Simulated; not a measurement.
# Na_i (void) (0) in a 80-atom cell of In2O3 (R-3c), part 2 of 2

How does the lattice of In2O3 (R-3c) respond to Na_i (void) at charge 0, and which states lie at the filling edge? The model is a cell of 80 host atoms with 1 Na put in.

Plane-wave PAW DFT, r2SCAN; relaxation and single points of a defect supercell.

So far: Set-up; Relaxing the atoms, r2SCAN.

### 3. Levels and charges at this geometry

Level of this step: plane-wave PAW DFT, r2SCAN; single point of a neutral defect supercell on the structure relaxed with r2SCAN; PAW set soft_1.

The relaxed structure is kept and the sampling changed to a 2×2×2 shifted mesh. This run also reports how far each state near the gap is spread, and the spin density at the nuclei.

The sampling is now a 2×2×2 shifted mesh.

q0_M1.point/input.yaml

```yaml
crystal:
  checkpoint: "../q0_M1.relax.run"
  host: checkpoint
basis:
  ecutwfc: 500
  xc_grid: 2
hamiltonian:
  xc: r2scan
  pseudopotentials: { kind: paw, paw: { folder: soft_1 } }
kpoints:
  mp_grid: { grid: [2, 2, 2], shift: [0.5, 0.5, 0.5] }
magnetization:
  spin_polarized: true
  initial_magnetization: 1
  spin_locking: { lock_magnetization: hard }
scf:
  occupations: { method: fermi_dirac, width: 0.01 }
  max_iter: 80
output:
  forces: true
  eigenvalues: true
  charged_corrections:
    epsilon: [5.22, 5.22, 4.98]
    static_epsilon: [12.14, 12.14, 15.15]
    defect_position: [0.266581, 0.22134, 0.262079]
  eigenstates: { localisation: true }
  populations: true
  efg: {}
  band_densities: [{ bands: [v1, v1] }, { bands: [c1, c1] }]
  write_density: true
  write_potential: true
  volumetric_format: npy
  elf: true
checkpoint:
  read: "../q0_M1.relax.run"
  write: "../q0_M1.point.run"
  compress: false
  write_wavefunctions: false
  write_every: 100000
```

Started as:

```console
$ dft run input.yaml --threads 4 --pin off --max-ram 15073MiB --backend cpu --events-out ev --progress --plain --runs-dir out
```

Numbers of over 12 decimals in the logs are rounded to 6 here.

Output:

```text
[...]
crystal.checkpoint: the structure is that of <dir>, a `relax` run, at its step 5: its result, under r2scan at a charge of 0 e; 81 atoms read, 0 with a starting moment; crystal.structure_sha256 for this input is
In: output.efg is read without spin–orbit coupling, which moves field gradients at and beside such atoms by some per cent and up to a factor of two; PAW files take it under magnetization.noncollinear and magnetization.spin_orbit
[...]
Crystal: 81 atoms, lattice volume = 1020.616 Å³
Basis set: ecut = 500 eV, 25859 PW (Γ), exchange–correlation on 180×180×180 points (8 copies of the dense FFT grid, shifted against one another)
Bands: 438, of which v1, the nominal top of the filled ones, is band 357 counted from 1 (356 counted from 0)
Symmetry: 1 space group operations
[...]
k-points: 4 of 8 (time reversal used)
[...]
Stability of the state it starts from, as read at its close in the collinear treatment: not read, because the mixer in use, unlike msr1, does not test its closes by its own steps (another_mixer); its run was given moments
Starting moments: Σ|m| = 1 μB on 81 of 81 sites; this step starts from the density that it was given
[...]
SCF iter   8: F=-208381.317119 eV  HF=-208381.317119 eV  |F-HF|=1.31e-8  |Δ(HF+E_count)|=   1.41e-7  Δρ=6.64e-7 (↑6.64e-7 ↓5.42e-7)  dr2=1.19e-8  dr2_τ=1.44e-10  dr2_m=3.75e-10  M=1.000 μB ∫|m|=1.055 μB  ethr=1.40e-11  ⟨swp⟩=7.0  Hψ=18307  notcnv=0
SCF 1 converged in 8 iterations: F = -208381.317119 eV  dr2 = 1.19e-8
[...]
this state was not tested for a lower state beside it, because the mixer in use, unlike msr1, does not test its closes by its own steps (another_mixer; see scf.mixing.algorithm and scf.lower_state_search)
SCF converged after 8 iterations
Magnetization: 1.0000 μB (357.0000 up, 356.0000 down)
Absolute magnetization: 1.0294 μB (∫|ρ↑−ρ↓|, with the PAW one-centre terms)
[...]
Per-site moments (μB) at R_I (Å): [(0.00380131, 0.883544), (0.00396797, 0.865221), (0.003801, 0.883513), [... 78 left out ...]
Free energy (F): -208381.317119 eV
[...]
Internal energy: -208381.317119 eV  (E = F + TS)
E sigma→0 (E₀):  -208381.317119 eV
Fermi energy:    11.339833 (↑ 12.114737, ↓ 9.733238) eV
[...]
--- Forces (eV/Å), atoms counted from 1 ---
  atom   1  In     0.00039195    -0.00020352     0.01355001
  atom   2  In    -0.00048691    -0.00032481    -0.00172199
  atom   3  In     0.00058357     0.00059578    -0.01048568
  [... 1 atom left out ...]
  atom   5  O     -0.00690844    -0.01469227     0.00113415
  atom   6  O     -0.00919408     0.01290115     0.00231558
  atom   7  O      0.01541066     0.00193263     0.00093589
  atom   8  O      0.00627407     0.01503891    -0.00160254
  atom   9  O     -0.01564138    -0.00154314    -0.00199174
  atom  10  O      0.00912700    -0.01330119    -0.00164714
  [... 11 atoms left out ...]
  atom  22  In     0.00023840    -0.00060186     0.00141780
  [... 58 atoms left out ...]
  atom  81  Na     0.00087933     0.00007143    -0.00049506
  max |Σ_I F_I| component: 2.91e-4 eV/Å
--- PAW observables at the nuclei: V_zz in 10²¹ V/m², potentials from the cell's mean, atoms counted from 1 ---
  atom   1  In V_zz =    +0.479970   η = 0.0103   by run symmetry: allowed
            electrostatic potential = -7942.427296 V   contact ρ = 1198064.967731 e/Å³   contact ρ_s (e/Å³): all electrons +2.519221, valence +2.448396
  [... 2 lines on atoms farther from the defect left out ...]
  atom   3  In V_zz =    +0.479434   η = 0.0163   by run symmetry: allowed
[...]
atom   5  O  V_zz =    -4.651455   η = 0.8351   by run symmetry: allowed
[...]
atom   6  O  V_zz =    -4.651909   η = 0.8349   by run symmetry: allowed
[...]
atom   7  O  V_zz =    -4.651950   η = 0.8346   by run symmetry: allowed
[...]
atom   8  O  V_zz =    -4.650716   η = 0.8348   by run symmetry: allowed
[...]
atom   9  O  V_zz =    -4.651888   η = 0.8350   by run symmetry: allowed
[...]
atom  10  O  V_zz =    -4.651915   η = 0.8346   by run symmetry: allowed
[...]
atom  22  In V_zz =    +5.857272   η = 0.2961   by run symmetry: allowed
[...]
atom  81  Na V_zz =    +1.632865   η = 0.0006   by run symmetry: allowed
[...]
--- Band table (eV; the first three rows and the last of 8) ---
[...]
[... further k-points left out ...]
--- Löwdin populations: 81 sites ---
  site symbol       q [e]    m [muB]
     0     In     11.8276     0.0150
     1     In     11.7521     0.0194
     2     In     11.8276     0.0150
  [... 1 atom left out ...]
     4      O      6.8241     0.0094
     5      O      6.8241     0.0094
     6      O      6.8241     0.0094
     7      O      6.8241     0.0094
     8      O      6.8241     0.0094
     9      O      6.8241     0.0094
  [... 11 atoms left out ...]
    21     In     11.7705     0.0178
  [... 58 atoms left out ...]
    80     Na      8.1440     0.0121
  spilling = 0.003677 (of n_electrons = 713.000000)
--- Band densities, each state counted as filled ---
  window                                       electrons  max residual (eV)  cut levels
  bands: [v1, v1]                    1.000000 + 1.000000             1.5e-4           0
  bands: [c1, c1]                    1.000000 + 1.000000             1.6e-4           0
```

The job ended after 9.1 min (4 threads of Arm Neoverse V1, shared host; peak memory 11 GiB; 36 min of CPU time).

Under r2SCAN at a 2×2×2 shifted mesh the largest force component on this structure is 0.02 eV/Å.

States next to the filling edge at the first k-point, on the run's own zero (eigenstates.tsv). The participation number counts the atoms that a state is spread over, of 81; bands count from 0.

| spin | band | energy (eV) | occupation | participation | largest share on | share |
| --- | --- | --- | --- | --- | --- | --- |
| down | 350 | 8.529 | 1.00 | 42.3 | O26 | 0.05 |
| down | 351 | 8.549 | 1.00 | 43.9 | O70 | 0.05 |
| down | 352 | 8.549 | 1.00 | 43.8 | O57 | 0.04 |
| down | 353 | 8.571 | 1.00 | 47.4 | O76 | 0.03 |
| down | 354 | 8.595 | 1.00 | 36.9 | O30 | 0.06 |
| down | 355 | 8.595 | 1.00 | 36.9 | O47 | 0.06 |
| down | 356 | 10.851 | 0.00 | 80.1 | In2 | 0.02 |
| down | 357 | 12.679 | 0.00 | 79.9 | In2 | 0.02 |
| down | 358 | 13.943 | 0.00 | 57.9 | In2 | 0.04 |
| down | 359 | 13.976 | 0.00 | 64.6 | In42 | 0.04 |
| down | 360 | 13.976 | 0.00 | 64.7 | In14 | 0.03 |
| up | 351 | 8.530 | 1.00 | 44.0 | O70 | 0.05 |
| up | 352 | 8.530 | 1.00 | 43.9 | O57 | 0.04 |
| up | 353 | 8.553 | 1.00 | 47.1 | O80 | 0.03 |
| up | 354 | 8.577 | 1.00 | 37.0 | O30 | 0.06 |
| up | 355 | 8.577 | 1.00 | 37.0 | O47 | 0.06 |
| up | 356 | 10.816 | 1.00 | 80.1 | In2 | 0.02 |
| up | 357 | 12.645 | 0.00 | 79.9 | In2 | 0.02 |
| up | 358 | 13.906 | 0.00 | 57.6 | In2 | 0.04 |
| up | 359 | 13.941 | 0.00 | 64.5 | In42 | 0.04 |
| up | 360 | 13.941 | 0.00 | 64.6 | In14 | 0.03 |
| up | 361 | 14.140 | 0.00 | 59.5 | In72 | 0.03 |

Valence electrons by atom (Löwdin), nearest atoms first, with the excess over far atoms of the same element, which can also hold differences between inequivalent host sites (the log counts sites from 0):

| atom | distance from the centre (Å) | electrons | excess |
| --- | --- | --- | --- |
| Na81 | 0.27 | 8.144 | - |
| O8 | 2.06 | 6.824 | 0.039 |
| O7 | 2.07 | 6.824 | 0.039 |
| O10 | 2.27 | 6.824 | 0.039 |
| O6 | 2.27 | 6.824 | 0.039 |
| O9 | 2.45 | 6.824 | 0.039 |
| O5 | 2.45 | 6.824 | 0.039 |
| In1 | 2.47 | 11.828 | 0.076 |

The atoms' spheres hold 0.52 of the 1 μB, none over 0.01 μB.

Isotropic hyperfine couplings from the contact spin densities (Fermi contact term with core polarisation, no dipolar part), the largest:

| atom | isotope | distance from the centre (Å) | contact spin density (e/Å³) | A (MHz) |
| --- | --- | --- | --- | --- |
| In2 | 115In | 5.42 | 2.90 | 422.8 |
| In4 | 115In | 5.42 | 2.90 | 422.7 |
| In24 | 115In | 3.47 | 2.77 | 403.8 |
| In42 | 115In | 3.36 | 2.77 | 403.7 |
| In12 | 115In | 3.33 | 2.76 | 403.7 |
| In44 | 115In | 3.06 | 2.76 | 403.7 |
| In22 | 115In | 2.94 | 2.76 | 403.6 |
| In14 | 115In | 3.10 | 2.76 | 403.6 |
| In3 | 115In | 2.47 | 2.52 | 367.9 |
| In1 | 115In | 2.47 | 2.52 | 367.8 |

Spin density in the ac plane at fractional y = 0.221, through the centre, with atoms of O and In and Na within 0.45 Å of it.

Ten even steps from '0' (-0.08 × 1e-2 e/Å³) to '9' (1.82 × 1e-2 e/Å³), each cell a mean:
```
000023100000121000000220000002310
000001100111000000000000001100000
000000000111100000000000011111000
000000000111110000000000011111100
000000000010000000000000001100000
001111100000000000111111000000000
001101111000000000111011110000000
001100011000000000010001110000000
000100001000000000001000110000000
000001111002100000000011100110000
000000011014740000000000100265100
000011000001572000001210000049610
010001100000011000000110000002310
000000000011000000000000001110000
000000000011110000000000001111000
000000000011111000000000001111110
000000000000000000000000000100000
011110000000000000111111000000000
011111100000000000111011100000000
001101110000000000010001110000000
000100111000000000001000100000000
000000111011000000000111100100000
000000011015520000000001100374100
000131000003971000002210000179400
```
Columns run along a (11.6 Å), rows up along c (11.6 Å). Atoms in or near the plane, at fractional coordinates: O at (0.37, 0.03), In at (0.18, 0.68), O at (0.37, 0.54), O at (0.13, 0.96), In at (0.68, 0.18), O at (0.87, 0.02), In at (0.68, 0.68), O at (0.88, 0.52), Na at (0.25, 0.25).

ELF in the ac plane at fractional y = 0.221, through the centre, with atoms of O and In and Na within 0.45 Å of it. It is the smooth field of the valence electrons, not physical close to the nuclei.

Ten even steps from '0' (0.02) to '9' (0.82), each cell a mean:
```
114999962026999720169998411589995
101589983111356420015898511125774
000025762112111000000234211211111
000000111011111000000000001111100
000000000001112100000000000111211
101111000001245520011110000024554
311211210000146752121122100014676
311200121121013432011001211000355
100110011377410000011100213531001
002221121499983000243211116997410
015885211398688401489841116988851
114999841159879720289997214885894
202699983014799830149999511489997
100268985111134420014788521114775
000012332111111000000134311111111
000000011001111000000000001111100
001000366401343210010000000111110
101110265641478641111110000135553
211111025662168862121121000025776
212111210120014542011001110001465
101210121443200100011101213430011
012211222799861000243112127986300
036763111697797201589731128978840
027999620388679511499995115975883
```
Columns run along a (11.6 Å), rows up along c (11.6 Å). Atoms in or near the plane, at fractional coordinates: O at (0.37, 0.03), In at (0.18, 0.68), O at (0.37, 0.54), O at (0.13, 0.96), In at (0.68, 0.18), O at (0.87, 0.02), In at (0.68, 0.68), O at (0.88, 0.52), Na at (0.25, 0.25).

Electrostatic potential energy in the ac plane at fractional y = 0.221, through the centre, with atoms of O and In and Na within 0.45 Å of it. With pseudopotentials it is smooth inside the atoms' cores, unlike the true potential.

Values in eV, 13 rows by 16 columns, each cell a mean:
```
 12   9 -11   6   9   7   1  12  12  11  -2   9  10   7  -3   9
 14  14  14  14   8  -4   2  12  14  14  14  14   8  -4   4  13
 12  10  11  14  13   7   2  10  12  10  11  14  13   6   3  10
 10  -9 -16   2  13  14  13  12  11  -7 -16   0  13  14  13  12
 13   0 -23 -21   6  13  14  14  13   2 -22 -21   5  14  15  14
 12  11   3  -4   5 -15 -11  11  12   9   2  -3   6 -10  -4  11
 11   9 -11   7  11   4 -13   6  11   7 -14   6  11   1 -19   4
 13  13  11  11  11   5   7  12  13  13  13  12   9   3   9  13
 14  13  11   1   5   7   4   9  12  13  14  14  11   0   0  11
 10   6   7 -10 -24   3  11  11  10   1   1  11  14  12   9  10
  9 -13 -18  -1  -1   6  13  14  12  -8 -25 -12  11  15  14  13
 13   2 -18 -12   8   1  10  13  13   9  -9 -16   4   5  12  13
 11   4  -4   6   9 -17 -18   9  10   3  -5   8  10 -17 -18   9
```
Columns run along a (11.6 Å; values clipped at the 3rd and 97th percentile), rows up along c (11.6 Å). Atoms in or near the plane, at fractional coordinates: O at (0.37, 0.03), In at (0.18, 0.68), O at (0.37, 0.54), O at (0.13, 0.96), In at (0.68, 0.18), O at (0.87, 0.02), In at (0.68, 0.68), O at (0.88, 0.52), Na at (0.25, 0.25).

From the caveats of place-levels on the r2SCAN run of this state at a 2×2×2 shifted mesh, each cut to its opening words:

- charge 0 (1 μB): a band-filling correction moves a carrier to the host's band edge, which changes its energy by -1.025 eV
- charge 0 (1 μB): its displacements don't fall off away from the defect: farther atoms stand 0.04 Å off the host's places
- charge 0 (1 μB): its moments are held at its close (magnetization.spin_locking), by a field of 0.488 eV a Bohr magneton, and its energy and levels are of the state that this [...]
- charge 0 (1 μB): flagged: stability check not made

### 4. Outcome

- charge: 0
- total moment: 1.00 μB, locked in the input
- energy gained in the first finished relaxation of this state as set up: 3.77 eV, from the start as set up
- largest displacement from the places given at the start: 0.37 Å
- neighbours of Na81: O 2.25, O 2.25, O 2.25, O 2.25, O 2.25, O 2.25 Å
- states at the filling edge: highest filled above lowest empty

What this shows: At charge 0 the cell relaxes by 3.77 eV from its start (a figure that depends in part on that start) in its first finished relaxation; after the last one (r2SCAN) atoms stand up to 0.37 Å from the places given at the start. place-levels (r2SCAN) holds charge 0 at 1 μB, and puts (+1/0) at 1.82 eV (with band filling) above the valence top, with a gap of 1.80 eV. The energy fell by 3.773 eV from the randomly displaced start; against the sites as typed, In3 ends farthest off, by 0.37 Å, once the mean shift is taken out. Under r2SCAN at a 2×2×2 shifted mesh, the highest filled level lies above the lowest empty one, over k-points or spin channels, under a smearing of 0.01 eV. Under r2SCAN at a 2×2×2 shifted mesh, the place-levels run that reads this state adds a band-filling term of -1.02 eV, which it does where it finds carriers beyond a band edge of the host. Under r2SCAN the spin or a carrier reads as spread out; as far as it is, those hyperfine couplings shrink as the cell grows and aren't those of a centre alone. Keep in mind: r2SCAN makes the gap too small and tends to spread out bound carriers; spin–orbit coupling, which can matter with heavy atoms, is left out.

[Logs are printed without paths, hosts, clocks, repeated set-up lines and the standing remarks that a program may print on its own settings, such as how far it seeks lower states.]

[Hosts, paths, dates, database ids (printed as entryN), source tags and the programs' standing remarks are cut or masked in the printed files.]

[A defect's name tells the site on which it was built; relaxed atoms can leave that site.]

[For some hosts the program warned that the k-mesh of the response run may be too coarse for force constants and the static dielectric constant; such warnings are not shown here.]
